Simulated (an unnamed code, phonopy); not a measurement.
Entries from a set of simulations; values are calculated unless marked as measured.

```
! title: Grüneisen parameters and expansion of RbCl (Fm-3m)
! method: DFT LDA, scalar-relativistic, plane waves, PAW
! program: the unnamed code and phonopy 4.10.0
! settings of one run: cutoff 420 eV, 8×8×8 k-mesh, fixed occupations, 4×4×4 q-mesh
! cost: 14 runs, 6 min in all on 4 threads of Arm Neoverse V2, shared host (the runs of this entry)
! notes: The database entry behind the starting cell differs from later determinations by our own check (about 0.5 % short).
! volume expansion coefficient at 300 K: 105.9 1e-6/K
! isothermal bulk modulus at 300 K: 17.92 GPa
! C_P at 300 K: 25.69 J/mol-atom/K
! Grüneisen parameter at 300 K: 1.561
! mean mode Grüneisen parameter at 300 K: 1.45
CELL_PARAMETERS angstrom
0.00000 3.18854 3.18854
3.18854 0.00000 3.18854
3.18854 3.18854 0.00000
ATOMIC_POSITIONS crystal
Rb 0.00000 0.00000 0.00000
Cl 0.50000 0.50000 0.50000
```

[Logs are printed without paths, hosts, clocks, repeated set-up lines and the standing remarks that a program may print on its own settings, such as how far it seeks lower states.]

[Hosts, paths, dates, database ids (printed as entryN), source tags and the programs' standing remarks are cut or masked in the printed files.]

[A step with changed settings may run another functional than the one named; its input shows which.]
